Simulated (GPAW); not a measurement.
## FeHO2 (P2_1): the O K absorption edge

Aim: the near-edge shape at the O K edge of FeHO2 (P2_1), and what the core hole does to it.

Program: GPAW 26.7.0. Level of theory: X-ray absorption from dipole matrix elements to empty bands, plane-wave PAW LDA+U. Results are calculated unless marked as measured.

Most raw output is cut from this account.

### 1. The starting structure

The structure is monoclinic, space group P2_1 (No. 4). Conventional cell: a = 3.054 Å, b = 3.932 Å, c = 6.338 Å, α = 90.00°, β = 103.94°, γ = 90.00°. Nearest to Fe lie 6 O at 1.99 to 2.08 Å. O has 2 H at 1.00 to 1.62 Å and 2 Fe at 2.01 to 2.02 Å nearest. Nearest to O lie 4 Fe at 1.99 to 2.08 Å. Nearest to H lie 1 O at 1.00 Å. Farther neighbours and most contacts between anions are not listed.

Structure file:

```cif
data_structure
_symmetry_space_group_name_H-M 'P2_1'
_symmetry_Int_Tables_number 4
_cell_length_a 3.0540
_cell_length_b 3.9319
_cell_length_c 6.3379
_cell_angle_alpha 90.000
_cell_angle_beta 103.936
_cell_angle_gamma 90.000
_cell_volume 73.86
loop_
_atom_site_label
_atom_site_type_symbol
_atom_site_symmetry_multiplicity
_atom_site_Wyckoff_symbol
_atom_site_fract_x
_atom_site_fract_y
_atom_site_fract_z
_atom_site_occupancy
Fe1 Fe 2 a 0.82306 0.25251 0.14514 1
O1 O 2 a 0.42932 0.25209 0.35896 1
O2 O 2 a 0.20823 0.25042 0.91600 1
H1 H 2 a 0.48230 0.05935 0.46552 1
```

### 2. The field without a hole

A plain self-consistent run shows whether there is a gap and which moments survive; both decide the set-up of the core-hole run.

Input file scf.py:

```python
import numpy as np
from ase import Atoms
from ase.parallel import parprint, paropen
from gpaw import GPAW, PW, FermiDirac, Mixer, MixerDif, setup_paths
from gpaw.test import gen
setup_paths.insert(0, '.')
gen('O', name='nch1s', xcname='LDA', corehole=(1, 0, 0), write_xml=True)
from gpaw.mpi import world
world.barrier()

atoms = Atoms('Fe2O4H2',
    cell=[[3.05396815, 0, 0],
     [0, 3.93189052, 0],
     [-1.52634632, 0, 6.15132029]],
    scaled_positions=[[0.82305606, 0.25250515, 0.14513776],
     [0.17694394, 0.75250515, 0.85486224],
     [0.42932454, 0.2520876, 0.35895852],
     [0.57067546, 0.7520876, 0.64104148],
     [0.2082264, 0.25041639, 0.91600252],
     [0.7917736, 0.75041639, 0.08399748],
     [0.48230278, 0.05935386, 0.46552157],
     [0.51769722, 0.55935386, 0.53447843]],
    magmoms=[4.0, -4.0, 0.0, 0.0, 0.0, 0.0, 0.0, 0.0],
    pbc=True)
atoms.calc = calc = GPAW(legacy_gpaw=True, mode=PW(500, force_complex_dtype=True), xc='LDA', setups={'Fe': ':d,4', 2: 'nch1s'},
    kpts={'size': (6, 4, 3), 'gamma': True}, occupations=FermiDirac(0.05),
    charge=0, mixer=MixerDif(0.05, 8, 50), maxiter=150,
    convergence={'density': 0.0001, 'eigenstates': 1e-6}, txt='scf.txt')
energy = atoms.get_potential_energy() + calc.get_reference_energy()
ef = calc.get_fermi_level()
out = dict(energy=energy, fermi=ef, forces=atoms.get_forces().tolist(), magmoms=atoms.get_magnetic_moments().tolist())
parprint(f'all-electron energy {energy:.4f} eV, Fermi level {ef:.4f} eV')
ev = np.array([[calc.get_eigenvalues(k, s) for k in range(len(calc.get_ibz_k_points()))] for s in range(calc.get_number_of_spins())])
out['homo'], out['lumo'], out['counts'] = ev[ev < ef].max(), ev[ev > ef].min(), sorted(set((ev < ef).sum((0, 2)).tolist()))
out['filled'] = (ev[:, 0] < ef).sum(1).tolist()
import json
with paropen('out.json', 'w') as f:
    json.dump(out, f)
```

Command:

```console
OMP_NUM_THREADS=1 mpirun -n 4 gpaw python scf.py
```

Elapsed: 34 s, on 4 MPI ranks of Intel Xeon Platinum 8375C at 2.90GHz (Ice Lake), shared host; peak memory 0.26 GiB; 2.3 min of CPU time.

The mesh shows a gap of 1.40 eV, so the hole is first treated in a charged cell, without the excited electron.

Site moments (μB): 4.18, -4.18, 0.12, -0.12, -0.01, 0.01, 0.00, 0.00.

### 3. Spectrum without a core hole, O atom 3

This cheap baseline ignores the attraction of the hole: it shows the absorber's empty states as they are in the ground state. The data set with a hole of occupation 0 only carries the core orbital.

The absorber has 1 H at 1.00 Å, 1 H at 1.62 Å and 2 Fe at 2.01 Å (distorted tetrahedral, site symmetry 1).

Input file xas.py:

```python
import numpy as np
from ase import Atoms
from ase.parallel import parprint, paropen
from gpaw import GPAW, PW, FermiDirac, Mixer, MixerDif, setup_paths
from gpaw.test import gen
setup_paths.insert(0, '.')
gen('O', name='nch1s', xcname='LDA', corehole=(1, 0, 0), write_xml=True)
from gpaw.mpi import world
world.barrier()

atoms = Atoms('Fe2O4H2',
    cell=[[3.05396815, 0, 0],
     [0, 3.93189052, 0],
     [-1.52634632, 0, 6.15132029]],
    scaled_positions=[[0.82305606, 0.25250515, 0.14513776],
     [0.17694394, 0.75250515, 0.85486224],
     [0.42932454, 0.2520876, 0.35895852],
     [0.57067546, 0.7520876, 0.64104148],
     [0.2082264, 0.25041639, 0.91600252],
     [0.7917736, 0.75041639, 0.08399748],
     [0.48230278, 0.05935386, 0.46552157],
     [0.51769722, 0.55935386, 0.53447843]],
    magmoms=[4.0, -4.0, 0.0, 0.0, 0.0, 0.0, 0.0, 0.0],
    pbc=True)
atoms.calc = calc = GPAW(legacy_gpaw=True, mode=PW(500, force_complex_dtype=True), xc='LDA', setups={'Fe': ':d,4', 2: 'nch1s'},
    kpts={'size': (6, 4, 3), 'gamma': True}, occupations=FermiDirac(0.02),
    charge=0, mixer=MixerDif(0.05, 8, 50), maxiter=150,
    convergence={'density': 0.0001, 'eigenstates': 1e-6}, txt='scf.txt')
energy = atoms.get_potential_energy() + calc.get_reference_energy()
ef = calc.get_fermi_level()
out = dict(energy=energy, fermi=ef, forces=atoms.get_forces().tolist(), magmoms=atoms.get_magnetic_moments().tolist())
parprint(f'all-electron energy {energy:.4f} eV, Fermi level {ef:.4f} eV')
ev = np.array([[calc.get_eigenvalues(k, s) for k in range(len(calc.get_ibz_k_points()))] for s in range(calc.get_number_of_spins())])
out['homo'], out['lumo'], out['counts'] = ev[ev < ef].max(), ev[ev > ef].min(), sorted(set((ev < ef).sum((0, 2)).tolist()))
out['filled'] = (ev[:, 0] < ef).sum(1).tolist()

from ase.units import Ha
from gpaw.xas import dipole_matrix_elements
nb = int(calc.get_number_of_electrons() / 2) + 57
top, nb = nb, nb + 8 + nb // 12
nscf = calc.fixed_density(kpts={'size': (5, 4, 3), 'gamma': True}, nbands=nb,
    convergence={'bands': top, 'eigenstates': 5e-3}, maxiter=60, txt='nscf.txt')
cell = atoms.cell.array
ops = [cell.T @ U.T @ np.linalg.inv(cell.T) for U in nscf.wfs.kd.symmetry.op_scc]
filled = [21, 21]  # bands filled in the ground state, by spin
E = np.arange(-25, 34, 0.1)
fwhm = np.interp(E, [4, 25], [0.9, 3.5])
Y, X, zero, highest = 0, 0, 1e9, 1e9
for spin in range(nscf.get_number_of_spins()):
    wfs = nscf.wfs
    mine = wfs.bd.get_slice()  # this rank's bands
    A = dipole_matrix_elements(wfs.setups[2])
    eps = np.zeros((wfs.kd.nibzkpts, nb))
    d = np.zeros((3, A.shape[1], wfs.kd.nibzkpts, nb), complex)
    for kpt in wfs.kpt_u:
        if kpt.s == spin and 2 in kpt.P_ani:
            eps[kpt.k, mine] = kpt.eps_n * Ha
            d[:, :, kpt.k, mine] = (kpt.weight * wfs.nspins / 2) ** 0.5 * np.inner(A, kpt.P_ani[2])
    world.sum(eps)
    world.sum(d)
    T = np.einsum('amkn,bmkn->abkn', d, d.conj()).real
    T = sum(np.einsum('ai,ijkn,bj->abkn', R, T, R) for R in ops) / len(ops)
    empty = np.ones_like(eps, bool) & (np.arange(nb) >= filled[spin])
    zero, highest = min(zero, eps[empty].min()), min(highest, eps[:, top - 1].min())
    lines = [(eps, T, empty)] if spin == 0 else lines + [(eps, T, empty)]
for eps, T, empty in lines:
    f = np.einsum('aakn->akn', T).reshape(3, -1)
    x = eps.ravel() - zero
    w = np.interp(x, E, fwhm) / 2.35482
    g = np.exp(-0.5 * ((E[:, None] - x) / w) ** 2) / (w * (2 * np.pi) ** 0.5)
    Y = Y + (f * empty.ravel()) @ g.T
    X = X + (f * ~empty.ravel()) @ g.T
out.update(E=E.round(2).tolist(), xas=Y.tolist(), xes=X.tolist(), zero=zero, valid=highest - zero, nk=len(eps), nb=nb)
for i in range(0, len(E), 10):
    parprint(f'{E[i]:7.2f}', *(f'{v:10.3e}' for v in Y[:, i]))
import json
with paropen('out.json', 'w') as f:
    json.dump(out, f)
```

Command:

```console
OMP_NUM_THREADS=1 mpirun -n 4 gpaw python xas.py
```

The job ended after 52 s (4 MPI ranks; peak memory 0.37 GiB; 3.5 min of CPU time).

The O K spectrum, O atom 3, no core hole (energy from the lowest empty level; intensity scaled to a mean of 1 over the first 20 eV; polarised curves are means over the symmetry-equivalent atoms):

| E (eV) | isotropic | ε ∥ x | ε ∥ y | ε ∥ z |
| --- | --- | --- | --- | --- |
| -2.00 | 0.00 | 0.00 | 0.00 | 0.00 |
| -1.25 | 0.00 | 0.00 | 0.00 | 0.00 |
| -0.50 | 0.04 | 0.01 | 0.06 | 0.04 |
| 0.25 | 0.49 | 0.30 | 0.77 | 0.41 |
| 1.00 | 0.72 | 0.79 | 0.62 | 0.76 |
| 1.75 | 1.05 | 1.91 | 0.19 | 1.05 |
| 2.50 | 0.25 | 0.47 | 0.05 | 0.24 |
| 3.25 | 0.03 | 0.03 | 0.02 | 0.05 |
| 4.00 | 0.15 | 0.19 | 0.15 | 0.12 |
| 4.75 | 0.29 | 0.39 | 0.29 | 0.20 |
| 5.50 | 0.45 | 0.49 | 0.37 | 0.47 |
| 6.25 | 0.86 | 1.06 | 0.86 | 0.67 |
| 7.00 | 1.12 | 1.46 | 1.02 | 0.87 |
| 7.75 | 1.06 | 1.50 | 0.86 | 0.81 |
| 8.50 | 1.27 | 1.80 | 1.16 | 0.85 |
| 9.25 | 1.64 | 1.92 | 1.52 | 1.50 |
| 10.00 | 2.19 | 1.98 | 2.23 | 2.34 |
| 10.75 | 2.52 | 1.81 | 2.96 | 2.78 |
| 11.50 | 2.56 | 1.44 | 3.18 | 3.06 |
| 12.25 | 2.24 | 1.09 | 2.66 | 2.96 |
| 13.00 | 1.69 | 0.84 | 1.88 | 2.34 |
| 13.75 | 1.23 | 0.63 | 1.40 | 1.67 |
| 14.50 | 0.95 | 0.55 | 1.11 | 1.19 |
| 15.25 | 0.79 | 0.65 | 0.85 | 0.88 |
| 16.00 | 0.69 | 0.80 | 0.59 | 0.66 |
| 16.75 | 0.59 | 0.87 | 0.40 | 0.50 |
| 17.50 | 0.51 | 0.80 | 0.32 | 0.42 |
| 18.25 | 0.46 | 0.64 | 0.33 | 0.41 |
| 19.00 | 0.45 | 0.49 | 0.42 | 0.44 |
| 19.75 | 0.46 | 0.39 | 0.53 | 0.47 |
| 20.50 | 0.48 | 0.36 | 0.62 | 0.47 |
| 21.25 | 0.50 | 0.39 | 0.63 | 0.48 |
| 22.00 | 0.52 | 0.47 | 0.60 | 0.50 |
| 22.75 | 0.54 | 0.56 | 0.56 | 0.51 |
| 23.50 | 0.55 | 0.62 | 0.53 | 0.51 |
| 24.25 | 0.55 | 0.65 | 0.50 | 0.49 |
| 25.00 | 0.53 | 0.65 | 0.48 | 0.46 |
| 25.75 | 0.51 | 0.64 | 0.45 | 0.44 |
| 26.50 | 0.50 | 0.63 | 0.43 | 0.43 |
| 27.25 | 0.50 | 0.64 | 0.44 | 0.43 |
| 28.00 | 0.53 | 0.68 | 0.46 | 0.46 |
| 28.75 | 0.60 | 0.77 | 0.53 | 0.51 |
| 29.50 | 0.70 | 0.89 | 0.63 | 0.58 |
| 30.25 | 0.82 | 1.03 | 0.76 | 0.67 |
| 31.00 | 0.92 | 1.14 | 0.89 | 0.74 |
| 31.75 | 0.99 | 1.21 | 1.00 | 0.77 |

Main maxima below 24 eV (height): 1.6 eV (1.08), 7.0 eV (1.12), 11.2 eV (2.58) and 23.7 eV (0.55). A K edge sees empty p states; the first features are O p mixed into the empty d states of the Fe neighbours, and the broad ones above probably into the cations' higher empty bands.

The same matrix elements for filled bands give the O K emission of O atom 3 (ground-state approximation; energy from the lowest empty level, largest value 1):

| E (eV) | emission |
| --- | --- |
| -24.00 | 0.00 |
| -23.25 | 0.00 |
| -22.50 | 0.00 |
| -21.75 | 0.00 |
| -21.00 | 0.01 |
| -20.25 | 0.01 |
| -19.50 | 0.01 |
| -18.75 | 0.00 |
| -18.00 | 0.00 |
| -17.25 | 0.00 |
| -16.50 | 0.00 |
| -15.75 | 0.00 |
| -15.00 | 0.00 |
| -14.25 | 0.00 |
| -13.50 | 0.00 |
| -12.75 | 0.00 |
| -12.00 | 0.00 |
| -11.25 | 0.00 |
| -10.50 | 0.01 |
| -9.75 | 0.17 |
| -9.00 | 0.36 |
| -8.25 | 0.41 |
| -7.50 | 0.45 |
| -6.75 | 0.23 |
| -6.00 | 0.35 |
| -5.25 | 0.74 |
| -4.50 | 0.80 |
| -3.75 | 1.00 |
| -3.00 | 0.72 |
| -2.25 | 0.37 |
| -1.50 | 0.07 |
| -0.75 | 0.00 |
| 0.00 | 0.00 |
| 0.75 | 0.00 |
| 1.50 | 0.00 |
| 2.25 | 0.00 |
| 3.00 | 0.00 |

Emission maxima: -7.8 eV (0.51) and -3.8 eV (1.00).

### 4. Spectrum without a core hole, O atom 5

The absorber has 1 Fe at 1.99 Å, 1 Fe at 2.01 Å and 2 Fe at 2.08 Å (4-fold, site symmetry 1).

xas.py, as its differences from that of step 3:

```diff
@@ -24,3 +24,3 @@
     pbc=True)
-atoms.calc = calc = GPAW(legacy_gpaw=True, mode=PW(500, force_complex_dtype=True), xc='LDA', setups={'Fe': ':d,4', 2: 'nch1s'},
+atoms.calc = calc = GPAW(legacy_gpaw=True, mode=PW(500, force_complex_dtype=True), xc='LDA', setups={'Fe': ':d,4', 4: 'nch1s'},
     kpts={'size': (6, 4, 3), 'gamma': True}, occupations=FermiDirac(0.02),
@@ -51,3 +51,3 @@
     mine = wfs.bd.get_slice()  # this rank's bands
-    A = dipole_matrix_elements(wfs.setups[2])
+    A = dipole_matrix_elements(wfs.setups[4])
     eps = np.zeros((wfs.kd.nibzkpts, nb))
@@ -55,5 +55,5 @@
     for kpt in wfs.kpt_u:
-        if kpt.s == spin and 2 in kpt.P_ani:
+        if kpt.s == spin and 4 in kpt.P_ani:
             eps[kpt.k, mine] = kpt.eps_n * Ha
-            d[:, :, kpt.k, mine] = (kpt.weight * wfs.nspins / 2) ** 0.5 * np.inner(A, kpt.P_ani[2])
+            d[:, :, kpt.k, mine] = (kpt.weight * wfs.nspins / 2) ** 0.5 * np.inner(A, kpt.P_ani[4])
     world.sum(eps)
```

The job ended after 60 s (4 MPI ranks; peak memory 0.37 GiB; 4 min of CPU time).

The O K spectrum, O atom 5, no core hole (energy from the lowest empty level; intensity scaled to a mean of 1 over the first 20 eV; polarised curves are means over the symmetry-equivalent atoms):

| E (eV) | isotropic | ε ∥ x | ε ∥ y | ε ∥ z |
| --- | --- | --- | --- | --- |
| -2.00 | 0.00 | 0.00 | 0.00 | 0.00 |
| -1.25 | 0.00 | 0.00 | 0.00 | 0.00 |
| -0.50 | 0.07 | 0.04 | 0.07 | 0.10 |
| 0.25 | 0.97 | 1.09 | 0.75 | 1.06 |
| 1.00 | 1.32 | 1.84 | 0.43 | 1.70 |
| 1.75 | 1.88 | 1.88 | 1.64 | 2.11 |
| 2.50 | 0.98 | 0.82 | 1.59 | 0.52 |
| 3.25 | 0.08 | 0.06 | 0.11 | 0.07 |
| 4.00 | 0.16 | 0.13 | 0.18 | 0.19 |
| 4.75 | 0.22 | 0.17 | 0.20 | 0.30 |
| 5.50 | 0.31 | 0.23 | 0.22 | 0.47 |
| 6.25 | 0.53 | 0.54 | 0.46 | 0.60 |
| 7.00 | 0.82 | 0.71 | 0.73 | 1.02 |
| 7.75 | 1.02 | 0.89 | 0.96 | 1.20 |
| 8.50 | 1.22 | 1.10 | 1.13 | 1.43 |
| 9.25 | 1.59 | 1.68 | 1.57 | 1.51 |
| 10.00 | 1.90 | 2.08 | 2.21 | 1.42 |
| 10.75 | 1.98 | 2.07 | 2.39 | 1.48 |
| 11.50 | 2.01 | 2.09 | 2.25 | 1.70 |
| 12.25 | 1.91 | 1.96 | 2.05 | 1.73 |
| 13.00 | 1.52 | 1.50 | 1.69 | 1.38 |
| 13.75 | 1.08 | 0.99 | 1.27 | 0.98 |
| 14.50 | 0.83 | 0.72 | 0.99 | 0.79 |
| 15.25 | 0.78 | 0.70 | 0.89 | 0.76 |
| 16.00 | 0.79 | 0.75 | 0.88 | 0.74 |
| 16.75 | 0.73 | 0.74 | 0.80 | 0.66 |
| 17.50 | 0.62 | 0.62 | 0.68 | 0.55 |
| 18.25 | 0.54 | 0.45 | 0.64 | 0.51 |
| 19.00 | 0.50 | 0.32 | 0.64 | 0.55 |
| 19.75 | 0.49 | 0.27 | 0.59 | 0.61 |
| 20.50 | 0.47 | 0.29 | 0.49 | 0.62 |
| 21.25 | 0.45 | 0.33 | 0.40 | 0.60 |
| 22.00 | 0.43 | 0.38 | 0.34 | 0.56 |
| 22.75 | 0.41 | 0.41 | 0.31 | 0.52 |
| 23.50 | 0.41 | 0.42 | 0.30 | 0.50 |
| 24.25 | 0.41 | 0.43 | 0.31 | 0.50 |
| 25.00 | 0.43 | 0.46 | 0.33 | 0.51 |
| 25.75 | 0.46 | 0.50 | 0.36 | 0.54 |
| 26.50 | 0.50 | 0.54 | 0.39 | 0.58 |
| 27.25 | 0.54 | 0.58 | 0.43 | 0.61 |
| 28.00 | 0.58 | 0.64 | 0.48 | 0.62 |
| 28.75 | 0.64 | 0.74 | 0.55 | 0.62 |
| 29.50 | 0.71 | 0.88 | 0.64 | 0.61 |
| 30.25 | 0.79 | 1.01 | 0.75 | 0.61 |
| 31.00 | 0.85 | 1.08 | 0.84 | 0.63 |
| 31.75 | 0.89 | 1.08 | 0.92 | 0.67 |

Main maxima below 24 eV (height): 0.7 eV (1.39), 1.9 eV (1.93) and 11.6 eV (2.01). 

The same matrix elements for filled bands give the O K emission of O atom 5 (ground-state approximation; energy from the lowest empty level, largest value 1):

| E (eV) | emission |
| --- | --- |
| -24.00 | 0.00 |
| -23.25 | 0.00 |
| -22.50 | 0.00 |
| -21.75 | 0.00 |
| -21.00 | 0.00 |
| -20.25 | 0.00 |
| -19.50 | 0.00 |
| -18.75 | 0.00 |
| -18.00 | 0.00 |
| -17.25 | 0.00 |
| -16.50 | 0.00 |
| -15.75 | 0.00 |
| -15.00 | 0.00 |
| -14.25 | 0.00 |
| -13.50 | 0.00 |
| -12.75 | 0.00 |
| -12.00 | 0.00 |
| -11.25 | 0.00 |
| -10.50 | 0.00 |
| -9.75 | 0.07 |
| -9.00 | 0.25 |
| -8.25 | 0.16 |
| -7.50 | 0.10 |
| -6.75 | 0.21 |
| -6.00 | 0.53 |
| -5.25 | 0.77 |
| -4.50 | 0.89 |
| -3.75 | 0.99 |
| -3.00 | 0.87 |
| -2.25 | 0.78 |
| -1.50 | 0.28 |
| -0.75 | 0.03 |
| 0.00 | 0.00 |
| 0.75 | 0.00 |
| 1.50 | 0.00 |
| 2.25 | 0.00 |
| 3.00 | 0.00 |

Emission maxima: -8.8 eV (0.25) and -3.8 eV (1.00).

### 5. Reference energy of the supercell

The photon energy needs a difference of total energies, so the cell and mesh of the coming hole run are first run without a hole.

Input file scf.py:

```python
import numpy as np
from ase import Atoms
from ase.parallel import parprint, paropen
from gpaw import GPAW, PW, FermiDirac, Mixer, MixerDif, setup_paths
from gpaw.test import gen
setup_paths.insert(0, '.')
gen('O', name='nch1s', xcname='LDA', corehole=(1, 0, 0), write_xml=True)
from gpaw.mpi import world
world.barrier()

atoms = Atoms('Fe4O8H4',
    cell=[[-3.05396815, 3.93189052, 0],
     [-3.05396815, -3.93189052, 0],
     [1.52762183, 0, 6.15132029]],
    scaled_positions=[[0.78729342, 0.53478827, 0.14513776],
     [0.28729342, 0.03478828, 0.14513776],
     [0.71521172, 0.96270658, 0.85486224],
     [0.21521173, 0.46270658, 0.85486224],
     [0.09086079, 0.83877319, 0.35895852],
     [0.59086079, 0.33877319, 0.35895852],
     [0.41122681, 0.65913921, 0.64104148],
     [0.91122681, 0.15913921, 0.64104148],
     [0.47909626, 0.22867987, 0.91600252],
     [0.97909625, 0.72867987, 0.91600252],
     [0.02132014, 0.27090375, 0.08399748],
     [0.52132013, 0.77090375, 0.08399748],
     [0.02128632, 0.96193246, 0.46552157],
     [0.52128633, 0.46193247, 0.46552157],
     [0.28806753, 0.72871368, 0.53447843],
     [0.78806754, 0.22871368, 0.53447843]],
    magmoms=[4.0, 4.0, -4.0, -4.0, 0.0, 0.0, 0.0, 0.0, 0.0, 0.0, 0.0, 0.0, 0.0, 0.0, 0.0, 0.0],
    pbc=True)
atoms.calc = calc = GPAW(legacy_gpaw=True, mode=PW(500, force_complex_dtype=True), xc='LDA', setups={'Fe': ':d,4', 4: 'nch1s'},
    kpts={'size': (3, 3, 2), 'gamma': True}, occupations=FermiDirac(0.02),
    charge=0, mixer=MixerDif(0.05, 8, 50), maxiter=150,
    convergence={'density': 0.0001, 'eigenstates': 1e-6}, txt='scf.txt')
energy = atoms.get_potential_energy() + calc.get_reference_energy()
ef = calc.get_fermi_level()
out = dict(energy=energy, fermi=ef, forces=atoms.get_forces().tolist(), magmoms=atoms.get_magnetic_moments().tolist())
parprint(f'all-electron energy {energy:.4f} eV, Fermi level {ef:.4f} eV')
ev = np.array([[calc.get_eigenvalues(k, s) for k in range(len(calc.get_ibz_k_points()))] for s in range(calc.get_number_of_spins())])
out['homo'], out['lumo'], out['counts'] = ev[ev < ef].max(), ev[ev > ef].min(), sorted(set((ev < ef).sum((0, 2)).tolist()))
out['filled'] = (ev[:, 0] < ef).sum(1).tolist()
import json
with paropen('out.json', 'w') as f:
    json.dump(out, f)
```

Command:

```console
OMP_NUM_THREADS=1 mpirun -n 4 gpaw python scf.py
```

It took 51 s on 4 MPI ranks; peak memory 0.29 GiB; 3.4 min of CPU time.

Reference energy: -154615.512 eV with the cores included.

(Continued in part 2 of 3.)

[Logs are printed without paths, hosts, clocks, repeated set-up lines and the standing remarks that a program may print on its own settings, such as how far it seeks lower states.]

[Hosts, paths, dates, database ids (printed as entryN), source tags and the programs' standing remarks are cut or masked in the printed files.]

[Lists of maxima count a maximum above −3 eV only where it reaches 4 % of the highest in the window and stands out from its surroundings by 2 % of it (1.5 % where it reaches 55 %); shoulders and weaker maxima are passed over, and of the rest the first, up to two pre-edge ones and the few strongest are named.]
